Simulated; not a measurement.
# ZnCdS2: band edges against volume, part 3 of 4

How does the volume move the gap of ZnCdS2? The cell was relaxed beforehand at this level; its volume lies 2.5 % under that of the starting entry.

DFT PBEsol, scalar-relativistic, plane waves, PAW.

So far, gap on the ground-state mesh (eV): step 2 (tight relaxation) 1.38; step 5 (effective masses, V/V0 1.06) 1.21; step 8 (curvature at the band edges, V/V0 1.03) 1.29.

## 10. Bands over the whole zone, band mesh 12×12×8, V/V0 0.97

File input.yaml:

```yaml
crystal:
  lattice:
    - [3.8850140058, 0.0, 0.0]
    - [0.0, 3.8850140058, 0.0]
    - [0.0, 0.0, 5.6054097743]
  atoms:
    - { symbol: Zn, position: [0.0, 0.0, 0.5] }
    - { symbol: Cd, position: [0.5, 0.5, 0.0] }
    - { symbol: S, position: [0.5, 0.0, 0.27570106] }
    - { symbol: S, position: [0.0, 0.5, 0.72429894] }
kpoints:
  mp_grid: { grid: [8, 8, 6] }
  band_path:
    path:
      - [[0.0, 0.0, 0.0], [0.0, 0.5, 0.0], [0.5, 0.5, 0.0], [0.0, 0.0, 0.0], [0.0, 0.0, 0.5], [0.0, 0.5, 0.5], [0.5, 0.5, 0.5], [0.0, 0.0, 0.5]]
      - [[0.0, 0.5, 0.0], [0.0, 0.5, 0.5]]
      - [[0.5, 0.5, 0.0], [0.5, 0.5, 0.5]]
    npoints: 8
hamiltonian:
  xc: pbesol
scf:
  occupations: { method: gaussian, width: 0.01 }
  n_extra_bands: 10
output:
  eigenvalues: true
  boltztrap: { nscf_kmesh: [12, 12, 8] }
checkpoint:
  read: start.run
  write: ck
  compress: false
  write_wavefunctions: false
  write_every: 100000
```

The run is started by

```sh
$ dft run input.yaml --threads 4 --pin off --max-ram 8192MiB --backend cpu --events-out ev --progress --plain --runs-dir out
```

Numbers of over 12 decimals in the logs are rounded to 6 here.

What it wrote:

```text
[...]
Crystal: 4 atoms, lattice volume = 84.604 Å³
Basis set: ecut = 420 eV, 1675 PW (Γ)
Bands: 32, of which v1, the nominal top of the filled ones, is band 22 counted from 1 (21 counted from 0)
Symmetry: 8 space group operations
[...]
k-points: 60 of 384 (time reversal used)
[...]
--- Band table (eV; the first three rows and the last of 60) ---
  k-point 0: bands = [... 18 lower, 4.7757, 6.8788, 7.0742, 7.0742, 8.5353, 10.4225, 11.1774, 13.4035, ... 6 higher]
  k-point 1: bands = [... 18 lower, 4.8957, 6.3103, 6.8917, 6.8917, 9.1665, 10.5151, 11.2442, 13.0841, ... 6 higher]
  k-point 2: bands = [... 18 lower, 5.2168, 5.3700, 6.4553, 6.4553, 10.2189, 10.7827, 11.3482, 12.4072, ... 6 higher]
  k-point 59: bands = [... 18 lower, 4.2516, 4.2897, 4.2897, 4.4707, 12.4194, 12.4194, 12.6637, 13.0267, ... 6 higher]
[key lines of the parts left out:]
SCF converged after 3 iterations
Free energy (F): -13237.582380 eV
Fermi energy:    7.804790 eV
```

Wall time 9.9 s (4 threads of Arm Neoverse V2, shared host); peak memory 0.48 GiB; 39 s of CPU time.

The electronic bands at the labelled points (eV, zero at the Fermi level of the run; v1 is the highest filled band, c1 the lowest empty one):

```csv
point,v4,v3,v2,v1,c1,c2,c3,c4
Γ,-3.03,-0.93,-0.73,-0.73,0.73,2.62,3.37,5.60
halfway,-2.73,-2.62,-1.62,-0.93,2.37,3.22,4.80,5.31
X,-3.51,-3.07,-1.92,-1.43,3.51,4.02,5.15,5.24
halfway,-3.32,-2.98,-2.94,-2.41,3.31,3.48,4.10,4.50
M,-3.15,-3.00,-3.00,-2.89,2.43,2.43,3.04,3.63
halfway,-3.59,-3.15,-2.03,-1.90,3.06,3.81,4.58,5.18
Γ,-3.03,-0.93,-0.73,-0.73,0.73,2.62,3.37,5.60
halfway,-2.77,-1.96,-1.11,-1.11,1.89,2.82,3.50,4.96
Z,-2.30,-2.30,-1.69,-1.69,3.08,3.16,3.77,3.92
halfway,-2.12,-1.99,-1.88,-1.53,2.77,3.22,5.21,5.32
R,-1.92,-1.73,-1.63,-1.37,2.18,2.33,5.53,6.08
halfway,-3.34,-2.87,-2.23,-2.16,3.69,3.83,4.83,5.01
A,-3.55,-3.52,-3.52,-3.33,4.62,4.62,4.86,5.22
halfway,-3.33,-3.07,-1.90,-1.47,3.47,4.05,5.27,5.66
Z,-2.30,-2.30,-1.69,-1.69,3.08,3.16,3.77,3.92
jump to X,-3.51,-3.07,-1.92,-1.43,3.51,4.02,5.15,5.24
halfway,-2.50,-2.30,-1.92,-1.40,2.85,3.08,5.16,5.77
R,-1.92,-1.73,-1.63,-1.37,2.18,2.33,5.53,6.08
jump to M,-3.15,-3.00,-3.00,-2.89,2.43,2.43,3.04,3.63
halfway,-3.27,-3.27,-3.25,-3.22,3.25,3.25,3.79,4.24
A,-3.55,-3.52,-3.52,-3.33,4.62,4.62,4.86,5.22
```

The path shows a direct gap of 1.46 eV (valence top at Γ, conduction bottom at Γ).

## 11. Effective masses, V/V0 0.97

input.yaml, the sections that differ from step 10:

```yaml
kpoints:
  mp_grid: { grid: [8, 8, 6] }
output:
  eigenvalues: true
  eigenstates:
    kpoints:
      - [0.0, 0.0, 0.0]
      - [0.004946553, 0.0, 0.0]
      - [0.0, 0.004946553, 0.0]
      - [0.0, 0.0, 0.007137029]
      - [0.003497741, 0.003497741, 0.0]
      - [0.003497741, -0.003497741, 0.0]
      - [0.003497741, 0.0, 0.005046642]
      - [0.003497741, 0.0, -0.005046642]
      [... 98 more points cut here ...]
# crystal, hamiltonian, scf, checkpoint: as in step 10
```

What it wrote:

```text
[...]
Crystal: 4 atoms, lattice volume = 84.604 Å³
Basis set: ecut = 420 eV, 1675 PW (Γ)
Bands: 32, of which v1, the nominal top of the filled ones, is band 22 counted from 1 (21 counted from 0)
Symmetry: 8 space group operations
[...]
k-points: 60 of 384 (time reversal used)
[...]
--- Band table (eV; the first three rows and the last of 60) ---
  k-point 0: bands = [... 18 lower, 4.7757, 6.8788, 7.0742, 7.0742, 8.5353, 10.4225, 11.1774, 13.4035, ... 6 higher]
  k-point 1: bands = [... 18 lower, 4.8957, 6.3103, 6.8917, 6.8917, 9.1665, 10.5151, 11.2442, 13.0841, ... 6 higher]
  k-point 2: bands = [... 18 lower, 5.2168, 5.3700, 6.4553, 6.4553, 10.2189, 10.7827, 11.3482, 12.4072, ... 6 higher]
  k-point 59: bands = [... 18 lower, 4.2516, 4.2897, 4.2897, 4.4707, 12.4194, 12.4194, 12.6637, 13.0267, ... 6 higher]
[key lines of the parts left out:]
SCF converged after 3 iterations
Free energy (F): -13237.582380 eV
Fermi energy:    7.804790 eV
```

Wall time 7.1 s (4 threads); peak memory 0.45 GiB; 27 s of CPU time.

At V/V0 = 0.97 the gap is 1.46 eV, from Γ to Γ, against 1.29 eV (Γ to Γ) at 1.03.

## 12. Another volume, V/V0 0.94

The next volume of the series.

The cell differs from the one that the last finished run ended in (a 3.885 → 3.847 Å, b 3.885 → 3.847 Å, c 5.605 → 5.539 Å).

File input.yaml:

```yaml
crystal:
  lattice:
    - [3.8473292814, 0.0, 0.0]
    - [0.0, 3.8473292814, 0.0]
    - [0.0, 0.0, 5.5389819218]
  atoms:
    - { symbol: Zn, position: [0.0, 0.0, 0.5] }
    - { symbol: Cd, position: [0.5, 0.5, 0.0] }
    - { symbol: S, position: [0.5, 0.0, 0.2753819879] }
    - { symbol: S, position: [0.0, 0.5, 0.7246180121] }
kpoints:
  mp_grid: { grid: [8, 8, 6] }
hamiltonian:
  xc: pbesol
scf:
  occupations: { method: gaussian, width: 0.02 }
output:
  forces: true
  stress: true
  eigenvalues: true
relax:
  adjacent_minimum: "off"
  f_tol: 0.001
  max_steps: 60
  cell: { stress_tol: 0.02, fix: [volume] }
```

What it wrote:

```text
[...]
Crystal: 4 atoms, lattice volume = 81.988 Å³
Basis set: ecut = 420 eV, 1603 PW (Γ), exchange–correlation on 54×54×80 points (8 copies of the dense FFT grid, shifted against one another)
Bands: 27, of which v1, the nominal top of the filled ones, is band 22 counted from 1 (21 counted from 0)
Symmetry: 8 space group operations
[...]
k-points: 60 of 384 (time reversal used)
[...]
--- Relaxed structure (5 steps of the walk, 5 accepted, 1 SCFs on fresh bases) ---
[...]
cell:  # Å, volume = 81.9877 Å³
    - [3.840177, 0, -9.943915445335136e-19]
    - [0, 3.840177, 0]
    - [-1.4316208427986809e-18, 0, 5.559633]
  atoms:
    - { symbol: Zn, position: [0, 0, 0.5] }
    - { symbol: Cd, position: [0.5, 0.5, 0] }
    - { symbol: S, position: [0.5, 0, 0.275998] }
    - { symbol: S, position: [0, 0.5, 0.724002] }
[key lines of the parts left out:]
SCF converged after 6 iterations
Free energy (F): -13237.524203 eV
Fermi energy:    8.315919 eV
P = ⅓ Tr σ = 4.9262 GPa (49.262 kbar)
```

Wall time 16 s (4 threads); peak memory 0.45 GiB.

Step by step:

```csv
step,energy less that of the first step (eV),largest force component (eV/Å),pressure (GPa),volume (Å³)
1,0.0000,0.0501,4.95,81.99
2,-0.0003,0.0106,4.94,81.99
3,-0.0003,0.0039,4.93,81.99
4,-0.0003,0.0016,4.93,81.99
5,-0.0003,0.0000,4.93,81.99
6*,-0.0003,0.0000,4.93,81.99
```

Relaxation steps marked * repeat the geometry before them on a plane-wave basis chosen anew for their cell, so energy and pressure can jump there.

The run keeps the 8 symmetry operations that it works with, so distortions that break them were not tested.

```
conventional cell, symmetrised  before  after  change
                         a (Å)   3.847  3.840  -0.2 %
                         b (Å)   3.847  3.840  -0.2 %
                         c (Å)   5.539  5.560  +0.4 %
              volume (Å³/atom)   20.50  20.50  -0.0 %
```

The relaxed structure:

```xyz
4
Lattice="3.8402 0.0000 0.0000 0.0000 3.8402 0.0000 0.0000 0.0000 5.5596" Properties=species:S:1:pos:R:3 pbc="T T T"
Zn    0.0000    0.0000    2.7798
Cd    1.9201    1.9201    0.0000
S     1.9201    0.0000    1.5344
S     0.0000    1.9201    4.0252
```

The cell shrank by 0.0 % in volume.

## 13. Band mesh and path, band mesh 12×12×8, V/V0 0.94

File input.yaml:

```yaml
crystal:
  lattice:
    - [3.8401772635, 0.0, 0.0]
    - [0.0, 3.8401772635, 0.0]
    - [0.0, 0.0, 5.5596329412]
  atoms:
    - { symbol: Zn, position: [0.0, 0.0, 0.5] }
    - { symbol: Cd, position: [0.5, 0.5, 0.0] }
    - { symbol: S, position: [0.5, 0.0, 0.2759983153] }
    - { symbol: S, position: [0.0, 0.5, 0.7240016847] }
kpoints:
  mp_grid: { grid: [8, 8, 6] }
  band_path:
    path:
      - [[0.0, 0.0, 0.0], [0.0, 0.5, 0.0], [0.5, 0.5, 0.0], [0.0, 0.0, 0.0], [0.0, 0.0, 0.5], [0.0, 0.5, 0.5], [0.5, 0.5, 0.5], [0.0, 0.0, 0.5]]
      - [[0.0, 0.5, 0.0], [0.0, 0.5, 0.5]]
      - [[0.5, 0.5, 0.0], [0.5, 0.5, 0.5]]
    npoints: 8
hamiltonian:
  xc: pbesol
scf:
  occupations: { method: gaussian, width: 0.01 }
  n_extra_bands: 10
output:
  eigenvalues: true
  boltztrap: { nscf_kmesh: [12, 12, 8] }
checkpoint:
  read: start.run
  write: ck
  compress: false
  write_wavefunctions: false
  write_every: 100000
```

What it wrote:

```text
[...]
Crystal: 4 atoms, lattice volume = 81.988 Å³
Basis set: ecut = 420 eV, 1603 PW (Γ)
Bands: 32, of which v1, the nominal top of the filled ones, is band 22 counted from 1 (21 counted from 0)
Symmetry: 8 space group operations
[...]
k-points: 60 of 384 (time reversal used)
[...]
--- Band table (eV; the first three rows and the last of 60) ---
  k-point 0: bands = [... 18 lower, 5.1270, 7.3241, 7.5427, 7.5427, 9.0890, 10.8411, 11.6584, 13.8413, ... 6 higher]
  k-point 1: bands = [... 18 lower, 5.2532, 6.7601, 7.3489, 7.3489, 9.7150, 10.9306, 11.7305, 13.5272, ... 6 higher]
  k-point 2: bands = [... 18 lower, 5.5906, 5.8061, 6.8876, 6.8876, 10.7746, 11.1942, 11.8429, 12.8688, ... 6 higher]
  k-point 59: bands = [... 18 lower, 4.5816, 4.5973, 4.5973, 4.8135, 12.8602, 12.8602, 13.2524, 13.5868, ... 6 higher]
[key lines of the parts left out:]
SCF converged after 3 iterations
Free energy (F): -13237.524285 eV
Fermi energy:    8.315862 eV
```

Wall time 9.6 s (4 threads); peak memory 0.47 GiB; 37 s of CPU time.

Electronic bands along the path, in eV, zero at the Fermi level of the run; v1 is the highest filled band, c1 the lowest empty one:

```
    point     v4     v3     v2     v1    c1    c2    c3    c4
        Γ  -3.19  -0.99  -0.77  -0.77  0.77  2.52  3.34  5.53
  halfway  -2.81  -2.76  -1.72  -0.98  2.41  3.15  4.81  5.29
        X  -3.70  -3.24  -2.02  -1.51  3.52  4.09  5.14  5.16
  halfway  -3.51  -3.15  -3.10  -2.55  3.21  3.43  4.06  4.52
        M  -3.33  -3.16  -3.16  -3.07  2.31  2.31  2.98  3.57
  halfway  -3.74  -3.25  -2.16  -2.01  3.04  3.76  4.53  5.29
        Γ  -3.19  -0.99  -0.77  -0.77  0.77  2.52  3.34  5.53
  halfway  -2.91  -2.02  -1.18  -1.18  1.93  2.73  3.48  4.90
        Z  -2.42  -2.42  -1.79  -1.79  3.01  3.21  3.68  3.93
  halfway  -2.23  -2.11  -1.98  -1.62  2.77  3.27  5.14  5.28
        R  -2.02  -1.84  -1.73  -1.45  2.17  2.32  5.43  6.03
  halfway  -3.50  -3.00  -2.36  -2.29  3.71  3.83  4.74  4.93
        A  -3.73  -3.72  -3.72  -3.50  4.54  4.54  4.94  5.27
  halfway  -3.50  -3.23  -2.01  -1.56  3.49  4.05  5.27  5.61
        Z  -2.42  -2.42  -1.79  -1.79  3.01  3.21  3.68  3.93
jump to X  -3.70  -3.24  -2.02  -1.51  3.52  4.09  5.14  5.16
  halfway  -2.64  -2.43  -2.02  -1.48  2.85  3.10  5.07  5.72
        R  -2.02  -1.84  -1.73  -1.45  2.17  2.32  5.43  6.03
jump to M  -3.33  -3.16  -3.16  -3.07  2.31  2.31  2.98  3.57
  halfway  -3.45  -3.45  -3.42  -3.40  3.15  3.15  3.77  4.20
        A  -3.73  -3.72  -3.72  -3.50  4.54  4.54  4.94  5.27
```

On this path the gap is direct, 1.55 eV, with the valence top at Γ and the conduction bottom at Γ.

## 14. Curvature at the band edges, V/V0 0.94

input.yaml, the sections that differ from step 13:

```yaml
kpoints:
  mp_grid: { grid: [8, 8, 6] }
output:
  eigenvalues: true
  eigenstates:
    kpoints:
      - [0.0, 0.0, 0.0]
      - [0.004889466, 0.0, 0.0]
      - [0.0, 0.004889466, 0.0]
      - [0.0, 0.0, 0.007078745]
      - [0.003457374, 0.003457374, 0.0]
      - [0.003457374, -0.003457374, 0.0]
      - [0.003457374, 0.0, 0.005005428]
      - [0.003457374, 0.0, -0.005005428]
      [... 98 more points cut here ...]
# crystal, hamiltonian, scf, checkpoint: as in step 13
```

What it wrote:

```text
[...]
Crystal: 4 atoms, lattice volume = 81.988 Å³
Basis set: ecut = 420 eV, 1603 PW (Γ)
Bands: 32, of which v1, the nominal top of the filled ones, is band 22 counted from 1 (21 counted from 0)
Symmetry: 8 space group operations
[...]
k-points: 60 of 384 (time reversal used)
[...]
--- Band table (eV; the first three rows and the last of 60) ---
  k-point 0: bands = [... 18 lower, 5.1270, 7.3241, 7.5427, 7.5427, 9.0890, 10.8411, 11.6584, 13.8413, ... 6 higher]
  k-point 1: bands = [... 18 lower, 5.2532, 6.7601, 7.3489, 7.3489, 9.7150, 10.9306, 11.7305, 13.5272, ... 6 higher]
  k-point 2: bands = [... 18 lower, 5.5906, 5.8061, 6.8876, 6.8876, 10.7746, 11.1942, 11.8429, 12.8688, ... 6 higher]
  k-point 59: bands = [... 18 lower, 4.5816, 4.5973, 4.5973, 4.8135, 12.8602, 12.8602, 13.2524, 13.5868, ... 6 higher]
[key lines of the parts left out:]
SCF converged after 3 iterations
Free energy (F): -13237.524285 eV
Fermi energy:    8.315862 eV
```

Run time: 7 s. Hardware: 4 threads; peak memory 0.44 GiB.

At V/V0 = 0.94 the gap is 1.55 eV, from Γ to Γ, against 1.46 eV (Γ to Γ) at 0.97.

## 15. Another volume, V/V0 0.9

The next volume of the series.

The cell differs from the one that the last finished run ended in (a 3.840 → 3.792 Å, b 3.840 → 3.792 Å, c 5.560 → 5.459 Å).

File input.yaml:

```yaml
crystal:
  lattice:
    - [3.7919643279, 0.0, 0.0]
    - [0.0, 3.7919643279, 0.0]
    - [0.0, 0.0, 5.4592732578]
  atoms:
    - { symbol: Zn, position: [0.0, 0.0, 0.5] }
    - { symbol: Cd, position: [0.5, 0.5, 0.0] }
    - { symbol: S, position: [0.5, 0.0, 0.2753819879] }
    - { symbol: S, position: [0.0, 0.5, 0.7246180121] }
kpoints:
  mp_grid: { grid: [8, 8, 6] }
hamiltonian:
  xc: pbesol
scf:
  occupations: { method: gaussian, width: 0.02 }
output:
  forces: true
  stress: true
  eigenvalues: true
relax:
  adjacent_minimum: "off"
  f_tol: 0.001
  max_steps: 60
  cell: { stress_tol: 0.02, fix: [volume] }
```

What it wrote:

```text
[...]
Crystal: 4 atoms, lattice volume = 78.499 Å³
Basis set: ecut = 420 eV, 1515 PW (Γ), exchange–correlation on 54×54×80 points (8 copies of the dense FFT grid, shifted against one another)
Bands: 27, of which v1, the nominal top of the filled ones, is band 22 counted from 1 (21 counted from 0)
Symmetry: 8 space group operations
[...]
k-points: 60 of 384 (time reversal used)
[...]
--- Relaxed structure (5 steps of the walk, 5 accepted, 1 SCFs on fresh bases) ---
[...]
cell:  # Å, volume = 78.4989 Å³
    - [3.776465, 0, -2.1598539115570373e-18]
    - [0, 3.776465, 0]
    - [-3.109531546318126e-18, 0, 5.504178]
  atoms:
    - { symbol: Zn, position: [0, 0, 0.5] }
    - { symbol: Cd, position: [0.500000, 0.500000, 0] }
    - { symbol: S, position: [0.500000, 0, 0.276353] }
    - { symbol: S, position: [0, 0.500000, 0.723647] }
[key lines of the parts left out:]
SCF converged after 6 iterations
Free energy (F): -13237.371651 eV
Fermi energy:    9.052542 eV
P = ⅓ Tr σ = 9.2440 GPa (92.440 kbar)
```

Elapsed: 16 s, on 4 threads; peak memory 0.45 GiB.

The relaxation ends with a largest force component of 2.1e-5 eV/Å.

## 16. Bands over the whole zone, band mesh 12×12×8, V/V0 0.9

File input.yaml:

```yaml
crystal:
  lattice:
    - [3.7764646424, 0.0, 0.0]
    - [0.0, 3.7764646424, 0.0]
    - [0.0, 0.0, 5.5041780419]
  atoms:
    - { symbol: Zn, position: [0.0, 0.0, 0.5] }
    - { symbol: Cd, position: [0.5, 0.5, 0.0] }
    - { symbol: S, position: [0.5, 0.0, 0.2763528291] }
    - { symbol: S, position: [0.0, 0.5, 0.7236471709] }
kpoints:
  mp_grid: { grid: [8, 8, 6] }
  band_path:
    path:
      - [[0.0, 0.0, 0.0], [0.0, 0.5, 0.0], [0.5, 0.5, 0.0], [0.0, 0.0, 0.0], [0.0, 0.0, 0.5], [0.0, 0.5, 0.5], [0.5, 0.5, 0.5], [0.0, 0.0, 0.5]]
      - [[0.0, 0.5, 0.0], [0.0, 0.5, 0.5]]
      - [[0.5, 0.5, 0.0], [0.5, 0.5, 0.5]]
    npoints: 8
hamiltonian:
  xc: pbesol
scf:
  occupations: { method: gaussian, width: 0.01 }
  n_extra_bands: 10
output:
  eigenvalues: true
  boltztrap: { nscf_kmesh: [12, 12, 8] }
checkpoint:
  read: start.run
  write: ck
  compress: false
  write_wavefunctions: false
  write_every: 100000
```

What it wrote:

```text
[...]
Crystal: 4 atoms, lattice volume = 78.499 Å³
Basis set: ecut = 420 eV, 1507 PW (Γ)
Bands: 32, of which v1, the nominal top of the filled ones, is band 22 counted from 1 (21 counted from 0)
Symmetry: 8 space group operations
[...]
k-points: 60 of 384 (time reversal used)
[...]
--- Band table (eV; the first three rows and the last of 60) ---
  k-point 0: bands = [... 18 lower, 5.6419, 7.9636, 8.2225, 8.2225, 9.8824, 11.4535, 12.3524, 14.4656, ... 6 higher]
  k-point 1: bands = [... 18 lower, 5.7767, 7.4055, 8.0123, 8.0123, 10.4998, 11.5368, 12.4295, 14.1618, ... 6 higher]
  k-point 2: bands = [... 18 lower, 6.1370, 6.4319, 7.5153, 7.5153, 11.5646, 11.7896, 12.5460, 13.5397, ... 6 higher]
  k-point 59: bands = [... 18 lower, 5.0427, 5.0427, 5.0602, 5.3071, 13.4858, 13.4858, 14.0855, 14.3641, ... 6 higher]
[key lines of the parts left out:]
SCF converged after 3 iterations
Free energy (F): -13237.371720 eV
Fermi energy:    9.052487 eV
```

Run time: 9.3 s. Hardware: 4 threads; peak memory 0.47 GiB; 36 s of CPU time.

Electronic bands along the path, in eV, zero at the Fermi level of the run; v1 is the highest filled band, c1 the lowest empty one:

| point | v4 | v3 | v2 | v1 | c1 | c2 | c3 | c4 |
| --- | --- | --- | --- | --- | --- | --- | --- | --- |
| Γ | -3.41 | -1.09 | -0.83 | -0.83 | 0.83 | 2.40 | 3.30 | 5.41 |
| halfway | -2.95 | -2.94 | -1.86 | -1.05 | 2.47 | 3.06 | 4.79 | 5.28 |
| X | -3.98 | -3.50 | -2.15 | -1.62 | 3.54 | 4.18 | 5.05 | 5.12 |
| halfway | -3.78 | -3.41 | -3.32 | -2.74 | 3.07 | 3.35 | 4.00 | 4.53 |
| M | -3.60 | -3.40 | -3.40 | -3.32 | 2.13 | 2.13 | 2.87 | 3.46 |
| halfway | -3.97 | -3.38 | -2.34 | -2.16 | 2.98 | 3.71 | 4.45 | 5.43 |
| Γ | -3.41 | -1.09 | -0.83 | -0.83 | 0.83 | 2.40 | 3.30 | 5.41 |
| halfway | -3.12 | -2.12 | -1.27 | -1.27 | 1.98 | 2.59 | 3.45 | 4.81 |
| Z | -2.59 | -2.59 | -1.92 | -1.92 | 2.90 | 3.26 | 3.56 | 3.96 |
| halfway | -2.39 | -2.28 | -2.14 | -1.74 | 2.77 | 3.32 | 5.00 | 5.22 |
| R | -2.16 | -2.01 | -1.88 | -1.56 | 2.15 | 2.30 | 5.28 | 5.96 |
| halfway | -3.73 | -3.20 | -2.54 | -2.47 | 3.71 | 3.80 | 4.61 | 4.80 |
| A | -4.01 | -4.01 | -3.99 | -3.75 | 4.43 | 4.43 | 5.03 | 5.31 |
| halfway | -3.74 | -3.45 | -2.18 | -1.69 | 3.49 | 4.02 | 5.29 | 5.53 |
| Z | -2.59 | -2.59 | -1.92 | -1.92 | 2.90 | 3.26 | 3.56 | 3.96 |
| jump to X | -3.98 | -3.50 | -2.15 | -1.62 | 3.54 | 4.18 | 5.05 | 5.12 |
| halfway | -2.85 | -2.62 | -2.16 | -1.59 | 2.87 | 3.11 | 4.95 | 5.65 |
| R | -2.16 | -2.01 | -1.88 | -1.56 | 2.15 | 2.30 | 5.28 | 5.96 |
| jump to M | -3.60 | -3.40 | -3.40 | -3.32 | 2.13 | 2.13 | 2.87 | 3.46 |
| halfway | -3.72 | -3.72 | -3.68 | -3.66 | 3.00 | 3.00 | 3.72 | 4.13 |
| A | -4.01 | -4.01 | -3.99 | -3.75 | 4.43 | 4.43 | 5.03 | 5.31 |

On this path the gap is direct, 1.66 eV, with the valence top at Γ and the conduction bottom at Γ.

(Part 3 of 4 ends here.)

[Launcher and loader lines and one remark on files are left out of these logs.]

[Logs are printed without paths, hosts, clocks, repeated set-up lines and the standing remarks that a program may print on its own settings, such as how far it seeks lower states.]

[Hosts, paths, dates, database ids (printed as entryN), source tags and the programs' standing remarks are cut or masked in the printed files.]
